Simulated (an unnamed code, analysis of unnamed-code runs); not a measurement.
**Bi_V in monolayer VBiO4: energy, spin and levels**

We look for the structure, spin, formation energy and gap states of neutral Bi_V in monolayer VBiO4. Model: a cell of 48 host atoms with 1 V taken out and 1 Bi put in.

Program: the unnamed code. Level of theory: plane-wave PAW DFT, LDA; supercells relaxed in a periodic cell with vacuum, the primitive cell and the final single points with the Coulomb interaction cut along the normal. Results are calculated unless marked as measured.

### 1. Starting point

The cell holds 48 atoms: 7 V, 9 Bi and 32 O. Cell: a = 9.738 Å, b = 10.433 Å, c = 36.000 Å, α = 90.0°, β = 90.0°, γ = 88.5°. It derives from VBiO4 (VBiO4 monolayer (from C2/c)), repeated 2×2×1. Vacuum lies along c. Nearest the centre at fractional (0.500, 0.500, 0.463): Bi37 at 0.00 Å, O24 at 1.65 Å, O35 at 1.65 Å, O42 at 1.79 Å, O5 at 1.79 Å, O22 at 2.78 Å, O33 at 2.78 Å, Bi16 at 3.52 Å.

As a file:

```xyz
48
Lattice="9.7365 0.1593 0.0000 0.0955 10.4327 0.0000 0.0000 0.0000 36.0000" Properties=species:S:1:pos:R:3
V     0.0000    0.0000   16.6671
V     4.8921    2.6878   19.3329
Bi    2.4341    0.0398   19.3029
Bi    2.4580    2.6480   16.6971
O     3.6347    4.4100   17.5475
O     1.2813    0.8860   17.5475
O     4.1640    3.8184   20.2840
O     0.7520    1.4776   20.2840
O     1.3051    3.4942   18.4525
O     3.6109    1.8018   18.4525
O     0.7758    4.0858   15.7160
O     4.1401    1.2102   15.7160
V     0.0477    5.2164   16.6671
V     4.9398    7.9042   19.3329
Bi    2.4818    5.2562   19.3029
Bi    2.5057    7.8644   16.6971
O     3.6824    9.6264   17.5475
O     1.3290    6.1024   17.5475
O     4.2117    9.0348   20.2840
O     0.7997    6.6940   20.2840
O     1.3528    8.7106   18.4525
O     3.6586    7.0182   18.4525
O     0.8236    9.3022   15.7160
O     4.1879    6.4266   15.7160
V     4.8682    0.0797   16.6671
V     9.7604    2.7675   19.3329
Bi    7.3024    0.1195   19.3029
Bi    7.3262    2.7277   16.6971
O     8.5030    4.4897   17.5475
O     6.1495    0.9657   17.5475
O     9.0322    3.8981   20.2840
O     5.6202    1.5573   20.2840
O     6.1734    3.5739   18.4525
O     8.4791    1.8815   18.4525
O     5.6441    4.1655   15.7160
O     9.0084    1.2899   15.7160
Bi    4.9160    5.2960   16.6671
V     9.8081    7.9839   19.3329
Bi    7.3501    5.3359   19.3029
Bi    7.3740    7.9440   16.6971
O     8.5507    9.7060   17.5475
O     6.1972    6.1820   17.5475
O     9.0800    9.1144   20.2840
O     5.6679    6.7737   20.2840
O     6.2211    8.7902   18.4525
O     8.5268    7.0978   18.4525
O     5.6918    9.3818   15.7160
O     9.0561    6.5062   15.7160
```

The cell's shortest repeat is 9.7 Å.

### 2. The perfect sheet

One layer is cut from the bulk crystal and relaxed, atoms and in-plane cell, with the Coulomb interaction cut along the normal so that the layer doesn't feel its images.

cell/input.yaml reads:

```yaml
crystal:
  lattice:
    - [5.0898, 0.0, 0.0]
    - [-0.035079, 5.193382, 0.0]
    - [0.0, 0.0, 28.662504]
  atoms:
    - { symbol: V, position: [0.0, 0.0, 0.4510279] }
    - { symbol: V, position: [1.0, 0.5, 0.5489721] }
    - { symbol: Bi, position: [0.5, 0.0, 0.5475438] }
    - { symbol: Bi, position: [0.5, 0.5, 0.4524562] }
    - { symbol: O, position: [0.7423, 0.8535, 0.4829414] }
    - { symbol: O, position: [0.2577, 0.1465, 0.4829414] }
    - { symbol: O, position: [0.869, 0.7394, 0.5813346] }
    - { symbol: O, position: [0.131, 0.2606, 0.5813346] }
    - { symbol: O, position: [0.2577, 0.6465, 0.5170586] }
    - { symbol: O, position: [0.7423, 0.3535, 0.5170586] }
    - { symbol: O, position: [0.131, 0.7606, 0.4186654] }
    - { symbol: O, position: [0.869, 0.2394, 0.4186654] }
  periodic: [true, true, false]
basis:
  ecutwfc: 420
  xc_grid: 2
hamiltonian:
  xc: lda
kpoints:
  mp_grid: { grid: [7, 7, 1] }
scf:
  occupations: { method: fermi_dirac, width: 0.02 }
  max_iter: 80
relax:
  f_tol: 0.005
  max_steps: 60
  cell: {}
output:
  forces: true
checkpoint:
  write: "../cell.run"
  compress: false
  write_wavefunctions: false
  write_every: 100000
```

Run with:

```console
dft run input.yaml --threads 4 --pin off --max-ram 10362MiB --backend cpu --events-out ev --progress --plain --runs-dir out
```

Numbers of over 12 decimals in the logs are rounded to 6 here.

Log:

```text
[... repeated set-up lines and file paths are left out, and long positions are rounded to six places ...]
Warning: crystal.periodic: the lattice vector that does not repeat stood 0.000° off the slab's normal, 28.663 Å along it as the deck builds it. [...]
crystal.periodic: the lattice vector that does not repeat stood 0.000° off the slab's normal, 28.663 Å along it as the deck builds it. [...]
Engine: dft, aarch64-unknown-linux-gnu
Pseudopotentials: kind: paw
Pseudopotential: V, paw, valence charge 13, recommended cutoff 420 eV (normal), V.paw
Pseudopotential: Bi, paw, valence charge 15, recommended cutoff 420 eV (normal), Bi.paw
Pseudopotential: O, paw, valence charge 6, recommended cutoff 420 eV (normal), O.paw
Functional definition: SPW92
  exchange = slater_x
  correlation = pw_c
Crystal: 12 atoms, lattice volume = 875.603 Å³
Basis set: ecut = 420 eV, 17119 PW (Γ), exchange–correlation on 72×72×450 points (8 copies of the dense FFT grid, shifted against one another)
Bands: 64, of which v1, the nominal top of the filled ones, is band 52 counted from 1 (51 counted from 0)
Symmetry: 4 space group operations
Space group: P2/c (ITA 13), of the structure as read, at distance tolerance 9.6e-5 Å
k-points: 25 of 49
Non-local potential: V, projectors of the file, l = 0: 3, l = 1: 2, l = 2: 3, l = 3: 1
Non-local potential: Bi, projectors of the file, l = 0: 2, l = 1: 2, l = 2: 2, l = 3: 2
Non-local potential: O, projectors of the file, l = 0: 2, l = 1: 2, l = 2: 1
PAW form: soft (Blöchl's): semilocal exchange-correlation on the pseudo side does not see the compensation charge
PAW frozen core: V, regenerated for the run's functional, and the local potential with it (the file was generated under x = pbe(κ = 0.804, μ = 0.219515), c = pbe(β = 0.066725))
PAW frozen core: Bi, regenerated for the run's functional, and the local potential with it (the file was generated under x = pbe(κ = 0.804, μ = 0.219515), c = pbe(β = 0.066725))
PAW frozen core: O, regenerated for the run's functional, and the local potential with it (the file was generated under x = pbe(κ = 0.804, μ = 0.219515), c = pbe(β = 0.066725))
PAW one-centre angular grid: V, 590 points (default); XC on 64 Gauss nodes
PAW one-centre angular grid: Bi, 590 points (default); XC on 64 Gauss nodes
PAW one-centre angular grid: O, 110 points (default); XC on 64 Gauss nodes
Initial density: superposition of atomic densities (neutral atoms: chi_scale 0, normalization atom), corrected by the library's trained network
Initial wavefunctions: pseudopotential atomic-orbital guess
Functional: x = slater, c = lda
[...]
basis re-selected at this cell: Δ(F+E_penalty+E_count) = +1.934e-3 eV, ΔP = -0.009 N/m vs the last step (what re-selecting the basis moved, of the pressure what is left beyond the Pulay correction that the steps carried, after the strain that the cell walked [...]
SCF converged after 7 iterations
Free energy (F): -34336.876967 eV
Harris-Foulkes:  -34336.876967 eV  (|F-HF|=7.10e-8)
Internal energy: -34336.876967 eV  (E = F + TS)
E sigma→0 (E₀):  -34336.876967 eV
Fermi energy:    -6.230181 eV
--- Per-component energies (eV) ---
  E_band       = -2336.165031
  E_kinetic    = 2668.134529
  E_local      = -259484.531936  (includes V_loc(G=0)·N_el)
  E_nonlocal   = 1446.633310
  E_hartree    = 127829.612963
  E_xc         = -1138.050286
  E_vxc        = -1362.439300  (∫ρ·V_xc dr)
  E_paw        = -24000.788289  (= ΣΔE_a)
  E_vpaw       = -1263.206497  (= ΣTr[D̂ρ^β])
  E_aug_tail   = 0.019166  (compensation charges beyond the density's cutoff)
  E_ewald      = 118340.635674
  E_core_change = 1.457902  (= ΣΔE_core)
  E_smearing   = -0.000000  (= −TS)
  E_closure    = -0.000000  (closes the sum)
  Σ components = -34336.876967   (vs F -34336.876967, Δ=0.00e0)
--- Forces (eV/Å), atoms counted from 1 ---
  atom   1  V      0.00000000     0.00000000     0.00418046
  atom   2  V      0.00000000     0.00000000    -0.00418046
  atom   3  Bi     0.00000000     0.00000000     0.00032004
  atom   4  Bi     0.00000000     0.00000000    -0.00032004
  atom   5  O      0.00092679     0.00079716    -0.00169267
  atom   6  O     -0.00092679    -0.00079716    -0.00169267
  atom   7  O      0.00018490    -0.00075888    -0.00064547
  atom   8  O     -0.00018490     0.00075888    -0.00064547
  atom   9  O     -0.00092679    -0.00079716     0.00169267
  atom  10  O      0.00092679     0.00079716     0.00169267
  atom  11  O     -0.00018490     0.00075888     0.00064547
  atom  12  O      0.00018490    -0.00075888     0.00064547
  max |Σ_I F_I| component: 4.34e-19 eV/Å
--- 2D stress c σ (N/m, compression-positive) ---
       -0.032071      -0.000814       0.000000
       -0.000814      -0.009808       0.000000
        0.000000       0.000000       0.000000
  P = ½ c Tr σ = -0.0209 N/m
--- Relaxed structure (10 steps of the walk, 10 accepted, 2 SCFs on fresh bases) ---
  F+E_penalty+E_count = -34336.87696675 eV   max|allowed force component| = 4.180e-3 eV/Å   (the final SCF, on the basis selected at the relaxed cell)
  cell:  # Å, volume = 841.0683 Å³
    - [4.868243, 0.079659, 0.0]
    - [0.047728, 5.216364, 0.0]
    - [0.0, 0.0, 33.125013]
  atoms:
    - { symbol: V, position: [0, -2.9053284032941535e-19, 0.392403] }
    - { symbol: V, position: [1.000000, 0.5, 0.472880] }
    - { symbol: Bi, position: [0.5, 0.0, 0.471975] }
    - { symbol: Bi, position: [0.500000, 0.500000, 0.393308] }
    - { symbol: O, position: [0.738440, 0.834141, 0.418981] }
    - { symbol: O, position: [0.261560, 0.165859, 0.418981] }
    - { symbol: O, position: [0.848290, 0.719048, 0.501593] }
    - { symbol: O, position: [0.151710, 0.280952, 0.501593] }
    - { symbol: O, position: [0.261560, 0.665859, 0.446302] }
    - { symbol: O, position: [0.738440, 0.334141, 0.446302] }
    - { symbol: O, position: [0.151710, 0.780952, 0.363690] }
    - { symbol: O, position: [0.848290, 0.219048, 0.363690] }
```

Elapsed: 3 min, on 4 threads of Arm Neoverse V2, shared host; peak memory 2 GiB.

The in-plane vectors went from 5.090 and 5.194 Å, as in the bulk, to 4.869 and 5.217 Å; the layer is 4.57 Å thick between its outer atoms.

### 3. Does the sheet stay flat and symmetric?

The defect-free supercell is relaxed from atoms displaced by 0.08 Å at random. A buckling or a charge-density wave of the sheet itself would otherwise be counted to the defect.

pristine.relax/input.yaml reads:

```yaml
crystal:
  lattice:
    - [9.736486665, 0.1593178684, 0.0]
    - [0.0954560757, 10.4327289837, 0.0]
    - [0.0, 0.0, 17.0]
  atoms:
    - { symbol: V, position: [0.0, 0.0, 0.4215939976] }
    - { symbol: V, position: [0.5, 0.25, 0.5784060024] }
    - { symbol: Bi, position: [0.25, 0.0, 0.5766425209] }
    - { symbol: Bi, position: [0.25, 0.25, 0.4233574791] }
[... 38 atom lines left out ...]
    - { symbol: O, position: [0.9241452331, 0.8595241174, 0.6343544702] }
    - { symbol: O, position: [0.5758547669, 0.6404758826, 0.6343544702] }
    - { symbol: O, position: [0.6307797843, 0.8329293616, 0.5266182812] }
    - { symbol: O, position: [0.8692202157, 0.6670706384, 0.5266182812] }
    - { symbol: O, position: [0.5758547669, 0.8904758826, 0.3656455298] }
    - { symbol: O, position: [0.9241452331, 0.6095241174, 0.3656455298] }
basis:
  ecutwfc: 420
  xc_grid: 2
hamiltonian:
  xc: lda
kpoints:
  mp_grid: { grid: [1, 1, 1] }
scf:
  occupations: { method: fermi_dirac, width: 0.01 }
  max_iter: 80
output:
  forces: true
relax:
  f_tol: 0.015
  max_steps: 100
  random_displacement: { amplitude: 0.08, seed: 9880 }
```

Log:

```text
[...]
Crystal: 48 atoms, lattice volume = 1726.570 Å³
Basis set: ecut = 420 eV, 33787 PW (Γ), exchange–correlation on 144×144×240 points (8 copies of the dense FFT grid, shifted against one another)
Bands: 256, of which v1, the nominal top of the filled ones, is band 208 counted from 1 (207 counted from 0)
Symmetry: 1 space group operations
k-points: 1
[...]
SCF iter   1: F=—  HF=-137344.655272 eV  |F-HF|=—  |Δ(HF+E_count)|=         —  Δρ=9.93e-3  dr2=1.57e0  ethr=1.77e-3  ⟨swp⟩=9.0  Hψ=1137  notcnv=0  defer=31
[...]
SCF iter  10: F=-137344.310704 eV  HF=-137344.310703 eV  |F-HF|=6.77e-7  |Δ(HF+E_count)|=   5.28e-7  Δρ=1.29e-5  dr2=2.89e-6  ethr=1.35e-9  ⟨swp⟩=4.0  Hψ=776  notcnv=0
SCF 1 converged in 10 iterations: F = -137344.310704 eV  dr2 = 2.89e-6
[...]
- { symbol: O, position: [0.073345, 0.389132, 0.365524] }
    - { symbol: O, position: [0.424107, 0.109540, 0.365608] }
    - { symbol: V, position: [-0.001144, 0.499303, 0.421403] }
    - { symbol: V, position: [0.498872, 0.749817, 0.578308] }
    - { symbol: Bi, position: [0.248708, 0.500002, 0.576302] }
    - { symbol: Bi, position: [0.249238, 0.749688, 0.422981] }
[...]
- { symbol: V, position: [0.499126, -0.000454, 0.421381] }
    - { symbol: V, position: [0.999171, 0.250179, 0.578221] }
    - { symbol: Bi, position: [0.748668, -5.019512785801698e-5, 0.576676] }
    - { symbol: Bi, position: [0.749108, 0.249676, 0.423261] }
[...]
- { symbol: V, position: [0.499246, 0.499528, 0.421372] }
    - { symbol: V, position: [0.998899, 0.750621, 0.578161] }
    - { symbol: Bi, position: [0.748907, 0.499941, 0.576646] }
    - { symbol: Bi, position: [0.749112, 0.749595, 0.423286] }
[...]
- { symbol: O, position: [0.629938, 0.832385, 0.526463] }
    - { symbol: O, position: [0.867707, 0.667373, 0.526731] }
    - { symbol: O, position: [0.573888, 0.889332, 0.365650] }
    - { symbol: O, position: [0.923218, 0.609067, 0.365720] }
[key lines of the parts left out:]
SCF converged after 10 iterations
Free energy (F): -137347.440200 eV
Fermi energy:    -0.665669 eV
```

The job ended after 38 s (4 threads; peak memory 1.6 GiB; 2.4 min of CPU time).

At the zone centre alone the symmetric supercell lies within 2 meV an atom of the primitive cell's dense mesh.

It ends 0.004 eV below the symmetric cell, so the symmetric sheet is kept as the host.

### 4. Band edges against the vacuum level

With the interaction cut along the normal, the potential far from the sheet is the zero of energy, so band edges and defect states of different cells share one scale, as long as a cell has no dipole along the normal.

host/input.yaml reads:

```yaml
crystal:
  lattice:
    - [4.8682433325, 0.0796589342, 0.0]
    - [0.0477280379, 5.2163644918, 0.0]
    - [0.0, 0.0, 36.0]
  atoms:
    - { symbol: V, position: [0.0, 0.0, 0.4629749433] }
    - { symbol: V, position: [1.0, 0.5, 0.5370250567] }
    - { symbol: Bi, position: [0.5, 0.0, 0.5361923015] }
    - { symbol: Bi, position: [0.5, 0.5, 0.4638076985] }
    - { symbol: O, position: [0.7384404314, 0.8341412767, 0.4874302561] }
    - { symbol: O, position: [0.2615595686, 0.1658587233, 0.4874302561] }
    - { symbol: O, position: [0.8482904662, 0.7190482348, 0.5634451665] }
    - { symbol: O, position: [0.1517095338, 0.2809517652, 0.5634451665] }
    - { symbol: O, position: [0.2615595686, 0.6658587233, 0.5125697439] }
    - { symbol: O, position: [0.7384404314, 0.3341412767, 0.5125697439] }
    - { symbol: O, position: [0.1517095338, 0.7809517652, 0.4365548335] }
    - { symbol: O, position: [0.8482904662, 0.2190482348, 0.4365548335] }
  periodic: [true, true, false]
basis:
  ecutwfc: 420
  xc_grid: 2
hamiltonian:
  xc: lda
kpoints:
  mp_grid: { grid: [2, 2, 1] }
  band_path: { path: [VBM, CBM], npoints: 1 }
scf:
  occupations: { method: fixed }
  max_iter: 80
output:
  forces: true
  eigenvalues: true
  write_potential: true
  volumetric_format: npy
```

Log:

```text
[...]
Crystal: 12 atoms, lattice volume = 914.066 Å³
Basis set: ecut = 420 eV, 17861 PW (Γ), exchange–correlation on 72×72×486 points (8 copies of the dense FFT grid, shifted against one another)
Bands: 64, of which v1, the nominal top of the filled ones, is band 52 counted from 1 (51 counted from 0)
Symmetry: 4 space group operations
[...]
k-points: 4
[...]
SCF iter   1: F=—  HF=-34336.938003 eV  |F-HF|=—  |Δ(HF+E_count)|=         —  Δρ=6.49e-3  dr2=3.43e-1  ethr=1.77e-3  ⟨swp⟩=7.8  Hψ=1238  notcnv=0  defer=40
[...]
SCF iter   9: F=-34336.859500 eV  HF=-34336.859500 eV  |F-HF|=2.88e-9  |Δ(HF+E_count)|=   2.10e-7  Δρ=9.51e-7  dr2=7.77e-9  ethr=9.62e-11  ⟨swp⟩=29.8  Hψ=3243  notcnv=0
SCF 1 converged in 9 iterations: F = -34336.859500 eV  dr2 = 7.77e-9
[...]
NSCF: frozen V_eff on 20 k-points
[...]
SCF converged after 9 iterations
Free energy (F): -34336.859500 eV
[...]
Internal energy: -34336.859500 eV  (E = F + TS)
E sigma→0 (E₀):  -34336.859500 eV
Fermi energy:    -7.529550 eV
[...]
--- Forces (eV/Å), atoms counted from 1 ---
  atom   1  V     -0.00000000     0.00000000    -0.12008525
  atom   2  V      0.00000000    -0.00000000     0.12008525
  atom   3  Bi     0.00000000     0.00000000     0.02111927
  atom   4  Bi    -0.00000000    -0.00000000    -0.02111927
  atom   5  O     -0.03034575    -0.00477361     0.03088902
  atom   6  O      0.03034575     0.00477361     0.03088902
  atom   7  O      0.03863974    -0.02675995    -0.04930751
  atom   8  O     -0.03863974     0.02675995    -0.04930751
  atom   9  O      0.03034575     0.00477361    -0.03088902
  atom  10  O     -0.03034575    -0.00477361    -0.03088902
  atom  11  O     -0.03863974     0.02675995     0.04930751
  atom  12  O      0.03863974    -0.02675995     0.04930751
  max |Σ_I F_I| component: 6.94e-18 eV/Å
--- Band table (eV) ---
[...]
[... further k-points left out ...]
```

Wall time 38 s (4 threads); peak memory 1.7 GiB; 2.5 min of CPU time.

The band edges were searched for over the zone, on the density of this mesh. The valence top lies 7.52 eV and the conduction bottom 5.00 eV below the vacuum level: a gap of 2.52 eV.

[end of part 1 of 2]

[Logs are printed without paths, hosts, clocks, repeated set-up lines and the standing remarks that a program may print on its own settings, such as how far it seeks lower states.]

[Hosts, paths, dates, database ids (printed as entryN), source tags and the programs' standing remarks are cut or masked in the printed files.]

[Maps of the electrostatic potential energy from the unnamed code leave out the sawtooth potential of an applied field or a dipole correction, so their vacuum need not be flat.]
